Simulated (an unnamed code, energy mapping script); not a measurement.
# EuGe3Rh: energy mapping under LDA+U (6 eV), part 3 of 3

How strongly do the moments of EuGe3Rh couple under LDA+U (6 eV)? The plan is to run several orders and fit a Heisenberg model.

LDA with U = 6 eV on Eu f, ortho-atomic projectors; plane waves, U on orthogonalised atomic orbitals unless named otherwise, collinear spin, no spin–orbit coupling.

So far. Step 9 (Order 8: uncompensated ++−, cell D of 15 atoms): The run ends ferrimagnetic, 1.76 meV a magnetic atom below the parallel order of its cell (energies taken at zero occupation width, not the printed F). Step 10 (Parallel start in cell E (15 atoms)): The run ends ferromagnetic. For each magnetic atom its energy differs from the parallel run of the first cell by 0.00 meV, an error that one common reference would have brought in.

## Step 11: Run 10 (uncompensated ++−; cell E, 15 atoms)

This order reverses 1.33 of the 4 neighbours at 4.41 Å, 2.67 of the 8 neighbours at 5.92 Å and 2.67 of the 4 neighbours at 6.24 Å, counted for an average magnetic atom.

Contents of input.yaml:

```yaml
crystal:
  lattice:
    - [4.40983394, 0.0, 0.0]
    - [2.20491697, -2.20491697, -5.03500191]
    - [2.20491697, 11.02458485, -5.03500191]
  atoms:
    - { symbol: Eu, position: [0.00195683, 0.996738617, 0.999347723], spin: 7.0 }
    - { symbol: Eu, position: [0.00195683, 0.663405283, 0.332681057], spin: 7.0 }
    - { symbol: Eu, position: [0.00195683, 0.33007195, 0.66601439], spin: -7.0 }
    - { symbol: Ge, position: [0.74426867, 0.59288555, 0.91857711] }
    - { symbol: Ge, position: [0.74426867, 0.259552217, 0.251910443] }
    - { symbol: Ge, position: [0.74426867, 0.926218883, 0.585243777] }
    - { symbol: Ge, position: [0.24426867, 0.426218883, 0.085243777] }
    - { symbol: Ge, position: [0.24426867, 0.09288555, 0.41857711] }
    - { symbol: Ge, position: [0.24426867, 0.759552217, 0.751910443] }
    - { symbol: Ge, position: [0.58653914, 0.022434767, 0.804486953] }
    - { symbol: Ge, position: [0.58653914, 0.689101433, 0.137820287] }
    - { symbol: Ge, position: [0.58653914, 0.3557681, 0.47115362] }
    - { symbol: Rh, position: [0.3487667, 0.418722167, 0.883744433] }
    - { symbol: Rh, position: [0.3487667, 0.085388833, 0.217077767] }
    - { symbol: Rh, position: [0.3487667, 0.7520555, 0.5504111] }
magnetization:
  spin_polarized: true
kpoints:
  mp_grid: { grid: [11, 11, 11] }
hamiltonian:
  xc: lda
  hubbard:
    sites:
      - { species: Eu, l: f, u_eff: 6.0 }
      - { site: 0, l: f, u_eff: 6.0, starting_ns: [{ spin: up, occupation_matrix: eu1_major }, { spin: down, occupation_matrix: eu1_minor }] }
      - { site: 1, l: f, u_eff: 6.0, starting_ns: [{ spin: up, occupation_matrix: eu1_major }, { spin: down, occupation_matrix: eu1_minor }] }
      - { site: 2, l: f, u_eff: 6.0, starting_ns: [{ spin: up, occupation_matrix: eu1_minor }, { spin: down, occupation_matrix: eu1_major }] }
    projectors: ortho-atomic
    occupation_matrices:
      eu1_major:
        matrix:
          - [0.987, 0.0, 0.0, 0.0, 0.0, 0.0, 0.0]
          - [0.0, 0.991, 0.0, 0.0, 0.0, -0.003, 0.0]
          - [0.0, 0.0, 0.991, 0.0, 0.0, 0.0, 0.003]
          - [0.0, 0.0, 0.0, 0.991, 0.0, 0.0, 0.0]
          - [0.0, 0.0, 0.0, 0.0, 0.986, 0.0, 0.0]
          - [0.0, -0.003, 0.0, 0.0, 0.0, 0.99, 0.0]
          - [0.0, 0.0, 0.003, 0.0, 0.0, 0.0, 0.99]
      eu1_minor:
        matrix:
          - [0.002, 0.0, 0.0, 0.0, 0.0, 0.0, 0.0]
          - [0.0, 0.001, 0.0, 0.0, 0.0, 0.0, 0.0]
          - [0.0, 0.0, 0.001, 0.0, 0.0, 0.0, 0.0]
          - [0.0, 0.0, 0.0, 0.002, 0.0, 0.0, 0.0]
          - [0.0, 0.0, 0.0, 0.0, 0.002, 0.0, 0.0]
          - [0.0, 0.0, 0.0, 0.0, 0.0, 0.001, 0.0]
          - [0.0, 0.0, 0.0, 0.0, 0.0, 0.0, 0.001]
scf:
  occupations: { method: fermi_dirac, width: 0.1 }
output:
  eigenvalues: true
```

Started as:

```bash
$ dft run input.yaml --threads 8 --pin off --max-ram 61440MiB --backend cuda --events-out ev --progress --plain --runs-dir out --max-vram 78GiB
```

Numbers of over 12 decimals in the logs are rounded to 6 here.

The program printed:

```text
[...]
Crystal: 15 atoms, lattice volume = 293.742 Å³
Basis set: ecut = 420 eV, 5745 PW (Γ)
Bands: 150, of which v1, the nominal top of the filled ones, is band 114 counted from 1 (113 counted from 0)
Symmetry: 2 space group operations
[...]
k-points: 366 of 1331 (time reversal used)
[...]
Starting moments: Σ|m| = 21 μB on 3 of 15 sites
[...]
SCF iter  11: F=—  HF=-82483.512476 eV  |F-HF|=—  |Δ(HF+E_count)|=   7.65e-2  Δρ=1.26e-3 (↑1.26e-3 ↓9.24e-4)  dr2=5.02e-3  dr2_m=2.00e-3  M=6.979 μB ∫|m|=21.357 μB  β_m=0.49  ethr=6.07e-8  ⟨swp⟩=3.0  Hψ=254481  notcnv=0  defer=15397
[...]
SCF 1 converged in 16 iterations: F = -82483.510761 eV  dr2 = 4.86e-8
[...]
SCF converged after 16 iterations
[...]
Occupation matrices written to <dir>
```

Elapsed: 35 s, on 1 × NVIDIA GB200 with 8 threads of Arm Neoverse V2, shared host; peak memory 7.2 GiB; 3.7 min of CPU time.

The run ends ferrimagnetic, 1.92 meV a magnetic atom below the parallel order of its cell (energies taken at zero occupation width, not the printed F).

## Step 12: The fit

Each energy difference is a sum of couplings weighted by the pairs that the order reverses. A few near shells are fitted to the differences by least squares. Energies are those extrapolated to zero occupation width, not the free energies F.

The orders side by side; each is measured from the parallel order in the same cell and on the same mesh:

```csv
order,atoms,energy (meV a magnetic atom),moments (μB),moments kept as typed,"opposed neighbours at 4.41, 5.92, 6.24 Å"
parallel in cell A,10,0.00,6.89,yes,"0, 0, 0"
compensated +− in cell A,10,-2.06,6.90,yes,"2, 4, 4"
parallel in cell B,10,0.00,6.89,yes,"0, 0, 0"
compensated +− in cell B,10,-2.37,6.90,yes,"0, 8, 0"
parallel in cell C,10,0.00,6.89,yes,"0, 0, 0"
compensated +− in cell C,10,-1.76,6.90,yes,"4, 4, 0"
parallel in cell D,15,0.00,6.89,yes,"0, 0, 0"
uncompensated ++− in cell D,15,-1.76,6.89,yes,"0, 5.33, 0"
parallel in cell E,15,0.00,6.89,yes,"0, 0, 0"
uncompensated ++− in cell E,15,-1.92,6.89,yes,"1.33, 2.67, 2.67"
```

The Heisenberg fit (each pair counts twice, positive J is ferromagnetic):

```csv
pair,distance (Å),neighbours,J (meV)
Eu–Eu,4.41,4,-0.0665
Eu–Eu,5.92,8,0.0514
Eu–Eu,6.24,4,-0.0705
Eu–Eu,8.60,16,-0.103
```

These orders cannot tell some unfitted shells from fitted ones: the value at 5.92 Å holds J(5.92) − J(8.82) and the value at 8.60 Å holds J(8.60) + 0.5 J(8.82); other unfitted shells add to the values wholly or in part. No temperature is drawn.

The script's first fit left out a shell that the energies need; these couplings were computed anew from the same energies.

Limits of this fit: the pairs at 8.82 Å are left out of the fit, though near enough to matter; the parallel runs differ by 2.3 meV between cells, so mesh or basis is not converged.

## Step 13: Beside the first set of runs

The first set of orders, under PBEsol+U (6 eV), took 2.8 min of wall time summed over its finished orders (seed run apart), these 2.8 min.

```csv
quantity,this set,first set
"J at 4.41 Å, meV",-0.0665,-0.0901
"J at 5.92 Å, meV",0.0514,0.0646
"J at 6.24 Å, meV",-0.0705,-0.0829
"J at 8.60 Å, meV",-0.103,-0.119
```

The coupling that led in the first set goes from -0.119 to -0.103 meV.

## Step 14: Summary of results

- lowest order tried: compensated +− in cell B
- largest fitted value (a combination of shells), Eu–Eu at 8.60 Å: -0.103 meV

In words: Of the orders tried, EuGe3Rh prefers the order “compensated +− in cell B” under LDA+U (6 eV), with 0 of 4 neighbours at 4.41 Å, 8 of 8 neighbours at 5.92 Å and 0 of 4 neighbours at 6.24 Å opposed. The next opposed order lies only 0.31 meV higher, so the two are not resolved. The largest fitted value is -0.10 meV, at 8.60 Å. It is a combination of shells that these orders cannot split, so neither its size nor its sign can be laid on that pair alone. The orders also reverse pairs at 8.82 and 9.86 Å, which are not fitted, so the fitted values hold their part too. The 5 differences hold only 4 independent equations for a pair model, so the fit of 4 couplings has none to spare and its small miss tests the pair form alone. Moments change by under 0.1 % against the parallel run of the same cell, so their size stays put. The pairs at 8.82 Å are nearer than the strongest fitted shell or at most 15 % farther, and these orders do not fix their coupling, so no ordering temperature is given. Every order is gapless on its mesh at this level. In a metal exchange reaches farther, and a short model of fixed moments is less apt. With a near shell that the orders cannot separate, no temperature is given. The fit is in doubt: the parallel runs differ by 2.3 meV between cells, so mesh or basis is not converged. The couplings are then rough, the small ones most of all.

[Logs and program files are shortened in this print: banners, set-up blocks, solver, clock and traceback lines can be left out without a mark of their own.]

[Logs are printed without paths, hosts, clocks, repeated set-up lines and the standing remarks that a program may print on its own settings, such as how far it seeks lower states.]

[Hosts, paths, dates, database ids (printed as entryN), source tags and the programs' standing remarks are cut or masked in the printed files.]

[Where a cell is said to come from a database of computed structures, the database is the Materials Project.]
